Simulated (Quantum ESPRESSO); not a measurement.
# Core-hole calculation of the Ti K edge in TiZnO3 (R-3), part 3 of 3

What does one-electron theory with a core hole give for the Ti K edge of TiZnO3 (R-3)?

Quantum ESPRESSO 7.5; X-ray absorption near-edge structure, plane-wave PAW LDA, one-electron final states by a Lanczos continued fraction.

So far. Step 8 (Spectrum with FCH, Ti atom 3): Main maxima below 30 eV (height): 2.2 eV (0.35), 5.9 eV (0.26), 14.6 eV (2.28), 19.8 eV (4.08), 23.4 eV (1.91) and 28.9 eV (1.60). A K edge sees empty p states. The first eV above the zero hold little dipole weight, as the lowest empty bands are of d character; the main edge, of 4p character, rises through 0.6 near 11 eV above the zero.

## Step 9: Another broadening

The final state's lifetime shortens with energy, so measured features broaden above the edge; the saved Lanczos coefficients are redrawn with a width that grows.

The input, xspectra_plot.in:

```
&input_xspectra
   calculation='xanes_dipole', edge='K'
   prefix='x', outdir='tmp', xiabs=2, xe0=6.7008
   xonly_plot=.true., x_save_file='xanes.sav'
   xniter=3000, xcheck_conv=20, xerror=0.005
   xcoordcrys=.false., xepsilon(1)=1, xepsilon(2)=0, xepsilon(3)=0
/
&plot
   xnepoint=413, xemin=-10, xemax=45, terminator=.true., cut_occ_states=.true.
   gamma_mode='variable', gamma_energy(1)=4, gamma_energy(2)=25, gamma_value(1)=0.47, gamma_value(2)=4
/
&pseudos
   filecore='../Ti.wfc'
/
&cut_occ
   cut_desmooth=0.1, cut_stepl=0.05, cut_stepu=0.05, cut_ierror=1e-5
/
5 5 5 0 0 0
```

Command:

```sh
$ OMP_NUM_THREADS=1 xspectra.x -in xspectra_plot.in > xspectra_plot.out
```

The program printed:

```text
     [... banner and references ...]
Reading input_file
     -------------------------------------------------------------------------

     calculation: xanes_dipole

     xonly_plot: TRUE
        => only the spectrum plot

     main plot parameters:
        cut_occ_states: TRUE
        gamma_mode:  variable
        -> first, constant up to point ( 4.00, 0.47) [eV]
        -> then, linear up to point (25.00, 4.00) [eV]
        -> finally, constant up to xemax
        xemin [eV]: -10.00
        xemax [eV]:  45.00
        xnepoint:  413
[...]
xemin [eV]: -10.00
        xemax [eV]:  45.00
        xnepoint:  413
        energy-dependent broadening parameter:
         -> first, constant up to point ( 4.00, 0.47) [eV]
         -> then, linear up to point (25.00, 4.00) [eV]
         -> finally, constant up to xemax
        Core level energy [eV]:  -4966.
         (from electron binding energy of neutral atoms in X-ray data booklet)

     Cross-section successfully written in xanes.dat

     -------------------------------------------------------------------------
                                END JOB XSpectra
     -------------------------------------------------------------------------
[key lines of the parts left out:]
Fermi level [eV]:   5.9189
```

Elapsed: 3.5 s, on 1 MPI rank of AMD EPYC 9R45, shared host; peak memory 0.05 GiB.

With a Lorentzian half width 0.47 eV up to 4 eV, rising linearly to 4 eV at 25 eV (counted from xe0, 0.8 eV below the zero used here), the maxima are 2.3 eV (0.38) and 19.4 eV (2.24).

## Step 10: Spectrum with FCH, other settings, Ti atom 3

Another set-up is tried: cut_occ_states from yes to no.

The input, xspectra.in:

```
&input_xspectra
   calculation='xanes_dipole', edge='K'
   prefix='x', outdir='tmp', xiabs=2, xe0=6.7008
   xonly_plot=.false., x_save_file='xanes.sav'
   xniter=3000, xcheck_conv=20, xerror=0.005
   xcoordcrys=.false., xepsilon(1)=1, xepsilon(2)=0, xepsilon(3)=0
/
&plot
   xnepoint=413, xemin=-10, xemax=45, terminator=.true., cut_occ_states=.false.
   xgamma=0.4
/
&pseudos
   filecore='../Ti.wfc'
/
&cut_occ
   cut_desmooth=0.1, cut_stepl=0.05, cut_stepu=0.05, cut_ierror=1e-5
/
5 5 5 0 0 0
```

Command:

```sh
$ OMP_NUM_THREADS=1 mpirun --oversubscribe --bind-to none -np 4 xspectra.x -nk 4 -in xspectra.in > xspectra.out
```

The program printed:

```text
     [... banner and references ...]
Reading input_file

     calculation: xanes_dipole

     xepsilon  [cartesian coordinates]:   1.000000   0.000000   0.000000

     xonly_plot: FALSE
        => complete calculation: Lanczos + spectrum plot

     filecore (core-wavefunction file): ../Ti.wfc

     main plot parameters:
        cut_occ_states: FALSE
        gamma_mode:  constant
        -> using xgamma [eV]:  0.40
        xemin [eV]: -10.00
        xemax [eV]:  45.00
        xnepoint:  413
        xe0 [eV]:   6.700800 (energy zero read in input file)

[...]
x_save_file name:
     ->  xanes.sav
     x_save_file version:  2

     ... End STEP 1 ...

     ... Begin STEP 2 ...

     The spectrum is calculated using the following parameters:
        xe0 [eV]:    6.7008
        the occupied states are NOT eliminated from the spectrum
        xemin [eV]: -10.00
        xemax [eV]:  45.00
        xnepoint:  413
        constant broadening parameter [eV]:    0.400
        Core level energy [eV]:  -4966.
         (from electron binding energy of neutral atoms in X-ray data booklet)

     Cross-section successfully written in xanes.dat

     ... End STEP 2 ...

                                END JOB XSpectra
```

Elapsed: 53 s, on 4 MPI ranks; peak memory 0.15 GiB; 3.5 min of CPU time.

The run finished. A setting was moved off its sound value on purpose, so it serves as a test and not as the result.

The fault put into the input: transitions to filled states aren't cut.

The scaled spectrum changes by 2 % r.m.s. The highest intensity below 24 eV stays at 19.8 eV.

```csv
E (eV),first run,this run
-2.0,0.02,0.62
-0.5,0.05,0.13
1.0,0.09,0.12
2.5,0.34,0.35
4.0,0.15,0.16
5.5,0.20,0.20
7.0,0.14,0.14
8.5,0.37,0.37
10.0,0.51,0.51
11.5,0.71,0.71
13.0,1.55,1.54
14.5,2.26,2.25
16.0,1.81,1.80
17.5,1.96,1.94
19.0,2.82,2.80
20.5,2.84,2.82
22.0,1.83,1.82
23.5,1.90,1.89
25.0,1.58,1.57
26.5,1.19,1.18
28.0,1.28,1.28
29.5,1.50,1.49
31.0,1.74,1.72
```

## Step 11: Cell with XCH, Ti atom 3

The holes are 5.1 Å apart. The excited electron is kept in the cell, where it fills the lowest empty states and screens the hole.

Changed against the first core-hole run: core hole to XCH.

The input, scf.in:

```
&control
   calculation='scf', prefix='x', pseudo_dir='../pp', outdir='tmp', tprnfor=.true.
/
&system
   ibrav=0, nat=10, ntyp=4, nbnd=43
   ecutwfc=47, ecutrho=360
   occupations='smearing', smearing='gaussian', degauss=0.003
/
&electrons
   conv_thr=1.0e-07, electron_maxstep=120
   mixing_beta=0.5
/
ATOMIC_SPECIES
Zn 1.0 Zn.lda-dn-kjpaw.UPF
Ti0 1.0 Ti.lda-nx-kjpaw-1sch.UPF
Ti 1.0 Ti.lda-nx-kjpaw.UPF
O 1.0 O.lda-n-kjpaw.UPF
CELL_PARAMETERS angstrom
  -5.12920026 0.00000000 0.00000000
  2.56460013 -4.44201773 0.00000000
  2.56460013 1.48067258 4.69462364
ATOMIC_POSITIONS crystal
Zn   0.72135200 0.36067600 0.08202800
Zn   0.27864800 0.63932400 0.91797200
Ti0  0.29120400 0.14560200 0.43680600
Ti   0.70879600 0.85439800 0.56319400
O    0.48727200 0.05050000 0.26373200
O    0.82696000 0.77646000 0.26373200
O    0.21323200 0.43677200 0.26373200
O    0.17304000 0.22354000 0.73626800
O    0.51272800 0.94950000 0.73626800
O    0.78676800 0.56322800 0.73626800
K_POINTS automatic
5 5 5 0 0 0
```

Command:

```sh
$ OMP_NUM_THREADS=1 mpirun --oversubscribe --bind-to none -np 4 pw.x -nk 4 -in scf.in > scf.out
```

The program printed:

```text
     [... banner and references ...]
[banner, memory and clock lines left out]
using ibrav=0 with symmetry is DISCOURAGED, use correct ibrav instead

     G-vector sticks info

     bravais-lattice index     =            0
     lattice parameter (alat)  =       9.6928  a.u.
     unit-cell volume          =     721.8174 (a.u.)^3
     number of atoms/cell      =           10
     number of atomic types    =            4
     number of electrons       =        69.00
     number of Kohn-Sham states=           43
     kinetic-energy cutoff     =      47.0000  Ry
     charge density cutoff     =     360.0000  Ry
     scf convergence threshold =      1.0E-07
     mixing beta               =       0.5000
     number of iterations used =            8  plain     mixing
     Exchange-correlation= SLA  PZ   NOGX NOGC
                           (   1   1   0   0   0   0   0)

     celldm(1)=   9.692784  celldm(2)=   0.000000  celldm(3)=   0.000000
     celldm(4)=   0.000000  celldm(5)=   0.000000  celldm(6)=   0.000000

     crystal axes: (cart. coord. in units of alat)
               a(1) = (  -1.000000   0.000000   0.000000 )
               a(2) = (   0.500000  -0.866025   0.000000 )
               a(3) = (   0.500000   0.288675   0.915274 )

     reciprocal axes: (cart. coord. in units 2 pi/alat)
               b(1) = ( -1.000000 -0.577350  0.728379 )
               b(2) = (  0.000000 -1.154701  0.364190 )
               b(3) = (  0.000000  0.000000  1.092569 )

     PseudoPot. #1 for Zn:     Pseudo is Projector augmented-wave + core cor, Zval = 12.0

     PseudoPot. #2 for Ti:     Pseudo is Projector augmented-wave + core cor, Zval =  5.0

[...]
iteration # 16     ecut=    47.00 Ry     beta= 0.50
     Davidson diagonalization with overlap
     ethr =  3.63E-10,  avg # of iterations =  3.8

     End of self-consistent calculation

          k = 0.0000 0.0000 0.0000 (  3943 PWs)   bands (ev):

   -11.3086  -9.9321  -9.9321  -9.8435  -9.7635  -9.7635   0.5434   1.1641
     1.1641   1.2106   1.2106   1.5592   1.6986   1.6986   1.7125   1.7125
     1.9170   2.5067   2.6588   2.6588   3.1862   3.1862   3.2409   3.6448
     3.6448   3.8688   4.1611   4.6179   4.6179   5.5696   5.5696   5.5888
     5.9323   5.9323   8.4736   8.7943   8.7943   9.6997   9.9562   9.9562
    10.6389  10.9502  10.9503

     [... bands of 22 further k-points ...]

     the Fermi energy is     8.4241 ev

!    total energy              =    -882.15687753 Ry
     total all-electron energy =    -11114.615331 Ry
     estimated scf accuracy    <          4.0E-09 Ry
     smearing contrib. (-TS)   =      -0.00075214 Ry
     internal energy E=F+TS    =    -882.15612539 Ry

     The total energy is F=E-TS. E is the sum of the following terms:
     one-electron contribution =    -182.10385047 Ry
     hartree contribution      =     157.58528773 Ry
     xc contribution           =    -179.17631626 Ry
     ewald contribution        =    -336.68243656 Ry
     one-center paw contrib.   =    -341.77880983 Ry

     convergence has been achieved in  16 iterations

     Forces acting on atoms (cartesian axes, Ry/au):

     atom    1 type  1   force =    -0.00000000   -0.00000000   -0.00281426
     atom    2 type  1   force =    -0.00000000   -0.00000000   -0.00487806
     atom    3 type  2   force =     0.00000000    0.00000000    0.01224362
[...]
atom    9 type  4   force =     0.01721195   -0.00651574   -0.00214230
     atom   10 type  4   force =    -0.00296318    0.01816385   -0.00214230

     Total force =     0.051185     Total SCF correction =     0.000061

     XML data file, charge density, pseudopotentials, collected wavefunctions
```

It took 24 s on 4 MPI ranks; peak memory 0.2 GiB.

Energy with the hole: -151222.045 eV, cores included.

## Step 12: Excitation energy, Ti atom 3

With the excited electron kept in the cell the system stays neutral, and the energy difference is an excitation energy by itself. In a small cell that electron takes up a good share of the lowest empty band, or all of one, which shifts the value from the true onset.

The total-energy difference is 4972.87 eV. With the free-atom term of -22.68 eV for this edge, the photon energy is 4950.19 eV.

## Step 13: Cell without a hole, the energy reference

The cutoff changes for the next run, so it gets a reference energy of its own.

scf.in: that of step 11 with these lines changed.

```diff
@@ -4,5 +4,5 @@
 &system
-   ibrav=0, nat=10, ntyp=4, nbnd=43
-   ecutwfc=47, ecutrho=360
-   occupations='smearing', smearing='gaussian', degauss=0.003
+   ibrav=0, nat=10, ntyp=3, nbnd=38
+   ecutwfc=35, ecutrho=250
+   occupations='fixed'
 /
@@ -14,3 +14,2 @@
 Zn 1.0 Zn.lda-dn-kjpaw.UPF
-Ti0 1.0 Ti.lda-nx-kjpaw-1sch.UPF
 Ti 1.0 Ti.lda-nx-kjpaw.UPF
@@ -24,3 +23,3 @@
 Zn   0.27864800 0.63932400 0.91797200
-Ti0  0.29120400 0.14560200 0.43680600
+Ti   0.29120400 0.14560200 0.43680600
 Ti   0.70879600 0.85439800 0.56319400
```

The program printed:

```text
     [... banner and references ...]
[banner, memory and clock lines left out]
using ibrav=0 with symmetry is DISCOURAGED, use correct ibrav instead

     G-vector sticks info

     bravais-lattice index     =            0
     lattice parameter (alat)  =       9.6928  a.u.
     unit-cell volume          =     721.8174 (a.u.)^3
     number of atoms/cell      =           10
     number of atomic types    =            3
     number of electrons       =        68.00
[...]
Forces acting on atoms (cartesian axes, Ry/au):

     atom    1 type  1   force =     0.00000000   -0.00000000   -0.00231326
     atom    2 type  1   force =     0.00000000    0.00000000    0.00231326
     atom    3 type  2   force =     0.00000000    0.00000000    0.00739535
[...]
atom    9 type  3   force =     0.00785375   -0.00037311    0.00299115
     atom   10 type  3   force =    -0.00360375    0.00698810    0.00299115

     Total force =     0.023339     Total SCF correction =     0.000375

     XML data file, charge density, pseudopotentials, collected wavefunctions
[key lines of the parts left out:]
!    total energy              =    -889.65631553 Ry
convergence has been achieved in  22 iterations
```

Run time: 16 s. Hardware: 4 MPI ranks; peak memory 0.13 GiB; 65 s of CPU time.

## Step 14: Cell with FCH, Ti atom 3

A test of how far the result depends on this setting.

Changed against the first core-hole run: cutoff (Ry) to 35 and density cutoff (Ry) to 250.

scf.in: that of step 13 with these lines changed.

```diff
@@ -4,5 +4,6 @@
 &system
-   ibrav=0, nat=10, ntyp=3, nbnd=38
+   ibrav=0, nat=10, ntyp=4, nbnd=38
    ecutwfc=35, ecutrho=250
    occupations='fixed'
+   tot_charge=1
 /
@@ -14,2 +15,3 @@
 Zn 1.0 Zn.lda-dn-kjpaw.UPF
+Ti0 1.0 Ti.lda-nx-kjpaw-1sch.UPF
 Ti 1.0 Ti.lda-nx-kjpaw.UPF
@@ -23,3 +25,3 @@
 Zn   0.27864800 0.63932400 0.91797200
-Ti   0.29120400 0.14560200 0.43680600
+Ti0  0.29120400 0.14560200 0.43680600
 Ti   0.70879600 0.85439800 0.56319400
```

The program printed:

```text
     [... banner and references ...]
[banner, memory and clock lines left out]
using ibrav=0 with symmetry is DISCOURAGED, use correct ibrav instead

     G-vector sticks info

     bravais-lattice index     =            0
     lattice parameter (alat)  =       9.6928  a.u.
     unit-cell volume          =     721.8174 (a.u.)^3
     number of atoms/cell      =           10
     number of atomic types    =            4
     number of electrons       =        68.00
[...]
Forces acting on atoms (cartesian axes, Ry/au):

     atom    1 type  1   force =     0.00000000   -0.00000000   -0.01354356
     atom    2 type  1   force =     0.00000000   -0.00000000   -0.01468032
     atom    3 type  2   force =     0.00000000   -0.00000000   -0.03002572
[...]
atom    9 type  4   force =     0.02313150   -0.01879344   -0.01071038
     atom   10 type  4   force =     0.00470984    0.02942919   -0.01071038

     Total force =     0.129562     Total SCF correction =     0.000568

     XML data file, charge density, pseudopotentials, collected wavefunctions
[key lines of the parts left out:]
!    total energy              =    -882.61151461 Ry
convergence has been achieved in  19 iterations
```

Elapsed: 17 s, on 4 MPI ranks; peak memory 0.13 GiB; 65 s of CPU time.

## Step 15: Spectrum with FCH, Ti atom 3

Changed against the first core-hole run: cutoff (Ry) to 35 and density cutoff (Ry) to 250.

The input, xspectra.in:

```
&input_xspectra
   calculation='xanes_dipole', edge='K'
   prefix='x', outdir='tmp', xiabs=2, xe0=6.7124
   xonly_plot=.false., x_save_file='xanes.sav'
   xniter=3000, xcheck_conv=20, xerror=0.005
   xcoordcrys=.false., xepsilon(1)=1, xepsilon(2)=0, xepsilon(3)=0
/
&plot
   xnepoint=413, xemin=-10, xemax=45, terminator=.true., cut_occ_states=.true.
   xgamma=0.4
/
&pseudos
   filecore='../Ti.wfc'
/
&cut_occ
   cut_desmooth=0.1, cut_stepl=0.05, cut_stepu=0.05, cut_ierror=1e-5
/
5 5 5 0 0 0
```

Command:

```sh
$ OMP_NUM_THREADS=1 mpirun --oversubscribe --bind-to none -np 4 xspectra.x -nk 4 -in xspectra.in > xspectra.out
```

The program printed:

```text
     [... banner and references ...]
Reading input_file

     calculation: xanes_dipole

     xepsilon  [cartesian coordinates]:   1.000000   0.000000   0.000000

     xonly_plot: FALSE
        => complete calculation: Lanczos + spectrum plot

     filecore (core-wavefunction file): ../Ti.wfc

     main plot parameters:
        cut_occ_states: TRUE
        gamma_mode:  constant
        -> using xgamma [eV]:  0.40
        xemin [eV]: -10.00
        xemax [eV]:  45.00
        xnepoint:  413
        xe0 [eV]:   6.712400 (energy zero read in input file)

[...]
Results of STEP 1 successfully written in x_save_file
     x_save_file name:
     ->  xanes.sav
     x_save_file version:  2

     ... End STEP 1 ...

     ... Begin STEP 2 ...

     The spectrum is calculated using the following parameters:
        xe0 [eV]:    6.7124
        the occupied states are elimintate from the spectrum
        xemin [eV]: -10.00
        xemax [eV]:  45.00
        xnepoint:  413
        constant broadening parameter [eV]:    0.400
        Core level energy [eV]:  -4966.
         (from electron binding energy of neutral atoms in X-ray data booklet)

     Cross-section successfully written in xanes.dat

     ... End STEP 2 ...

                                END JOB XSpectra
```

The job ended after 30 s (4 MPI ranks; peak memory 0.12 GiB; 2 min of CPU time).

These settings depart from the first run's and aren't meant as converged.

The scaled spectrum changes by 0 % r.m.s. The highest intensity below 24 eV stays at 19.8 eV.

```csv
E (eV),first run,this run
-2.0,0.02,0.02
-0.5,0.05,0.05
1.0,0.09,0.09
2.5,0.34,0.34
4.0,0.15,0.16
5.5,0.20,0.20
7.0,0.14,0.14
8.5,0.37,0.37
10.0,0.51,0.52
11.5,0.71,0.71
13.0,1.55,1.54
14.5,2.26,2.27
16.0,1.81,1.81
17.5,1.96,1.95
19.0,2.82,2.81
20.5,2.84,2.86
22.0,1.83,1.83
23.5,1.90,1.90
25.0,1.58,1.57
26.5,1.19,1.20
28.0,1.28,1.28
29.5,1.50,1.51
31.0,1.74,1.74
```

## Step 16: With and without the hole

Both curves are counted from their own zero, so only the shift of weight within the empty states shows.

```csv
E (eV),no hole,FCH
-2.0,0.02,0.02
-1.0,0.03,0.04
0.0,0.09,0.10
1.0,0.18,0.09
2.0,0.15,0.32
3.0,0.44,0.21
4.0,0.27,0.15
5.0,0.20,0.15
6.0,0.20,0.25
7.0,0.30,0.14
8.0,0.39,0.29
9.0,0.38,0.40
10.0,0.52,0.51
11.0,0.65,0.55
12.0,1.37,0.70
13.0,1.85,1.55
14.0,1.55,2.00
15.0,1.41,2.11
16.0,1.55,1.81
17.0,1.77,1.64
18.0,3.02,2.15
19.0,2.90,2.82
20.0,2.16,3.96
21.0,1.94,2.35
22.0,1.78,1.83
23.0,1.41,1.88
24.0,1.54,1.61
25.0,1.17,1.58
26.0,1.08,1.29
27.0,1.40,1.12
28.0,1.38,1.28
29.0,1.35,1.58
30.0,1.67,1.45
31.0,1.52,1.74
32.0,1.73,1.72
```

With each curve scaled to its own mean, the area from −2 to 6 eV with the hole is 1.2 against 1.5, and the centre of weight from −1 to 20 eV moves by +0.5 eV (first and strongest maxima below 20 eV: 3.1 eV (0.45), 13.1 eV (1.89) and 18.4 eV (3.49) without the hole, 2.2 eV (0.35), 5.9 eV (0.26), 14.6 eV (2.28) and 19.8 eV (4.08) with it): the weight at the onset falls. The hole also narrows the gap from 2.9 to 1.6 eV by pulling down the level that sets the zero, so features seem to sit higher above it.

## Step 17: Results

```yaml
absorber_and_edge: Ti K, atom 3 of the ground-state input (counted from 1)
surroundings: 3 O at 1.89 Å and 3 O at 2.11 Å (distorted octahedral, site symmetry 3)
highest_intensity_below_24_ev: 19.8 eV above the zero, height 4.08
photon_energy_of_the_zero_with_the_added_terms: 4949.7 eV (raw 4972.4 eV; LDA puts this hole about 13 eV below PBE, itself good to a few eV)
```

The Ti K edge of atom 3, with 3 O at 1.89 Å and 3 O at 2.11 Å (distorted octahedral, site symmetry 3), has its highest intensity of the first 24 eV at 19.8 eV above the zero, near 4970 eV in photon energy (LDA puts this hole about 13 eV below PBE, itself good to a few eV), 4.1 times the mean level of the first 20 eV (Lorentzian half width 0.4 eV). With each curve scaled to its own mean, the area from −2 to 6 eV with the hole is 1.2 against 1.5, and the centre of weight from −1 to 20 eV moves by +0.5 eV (first and strongest maxima below 20 eV: 3.1 eV (0.45), 13.1 eV (1.89) and 18.4 eV (3.49) without the hole, 2.2 eV (0.35), 5.9 eV (0.26), 14.6 eV (2.28) and 19.8 eV (4.08) with it): the weight at the onset falls. The hole also narrows the gap from 2.9 to 1.6 eV by pulling down the level that sets the zero, so features seem to sit higher above it. The neutral-cell energy lies +0.5 eV from the charged-cell zero, a gap made of the charged-cell error and of where the added electron settles. At the Ti K edge of atom 3 polarisation matters most near 19.9 eV, where the curves differ by 3.0 on this scale. The strongest dipole feature below the main edge lies at 2.2 eV (height 0.35); the site lacks an inversion centre, which allows local p–d mixing besides the mixing with the neighbours' empty states; the run doesn't separate the two. Quadrupole 1s→3d transitions, which feed the pre-edge, are not in the dipole spectrum. The holes are only 5.1 Å apart, so the shape is probably not converged with cell size; no larger cell was run here. Lifetime broadening is put in by hand, and intensities beyond about 20 eV depend on it and on the partial waves. The structure is a computed Materials Project entry and may be a hypothetical form.

[Banner, clock and machine lines of the logs are left out without a mark of their own.]

[Logs are printed without paths, hosts, clocks, repeated set-up lines and the standing remarks that a program may print on its own settings, such as how far it seeks lower states.]

[Hosts, paths, dates, database ids (printed as entryN), source tags and the programs' standing remarks are cut or masked in the printed files.]

[Lists of maxima count a maximum above −3 eV only where it reaches 4 % of the highest in the window and stands out from its surroundings by 2 % of it (1.5 % where it reaches 55 %); shoulders and weaker maxima are passed over, and of the rest the first, up to two pre-edge ones and the few strongest are named.]
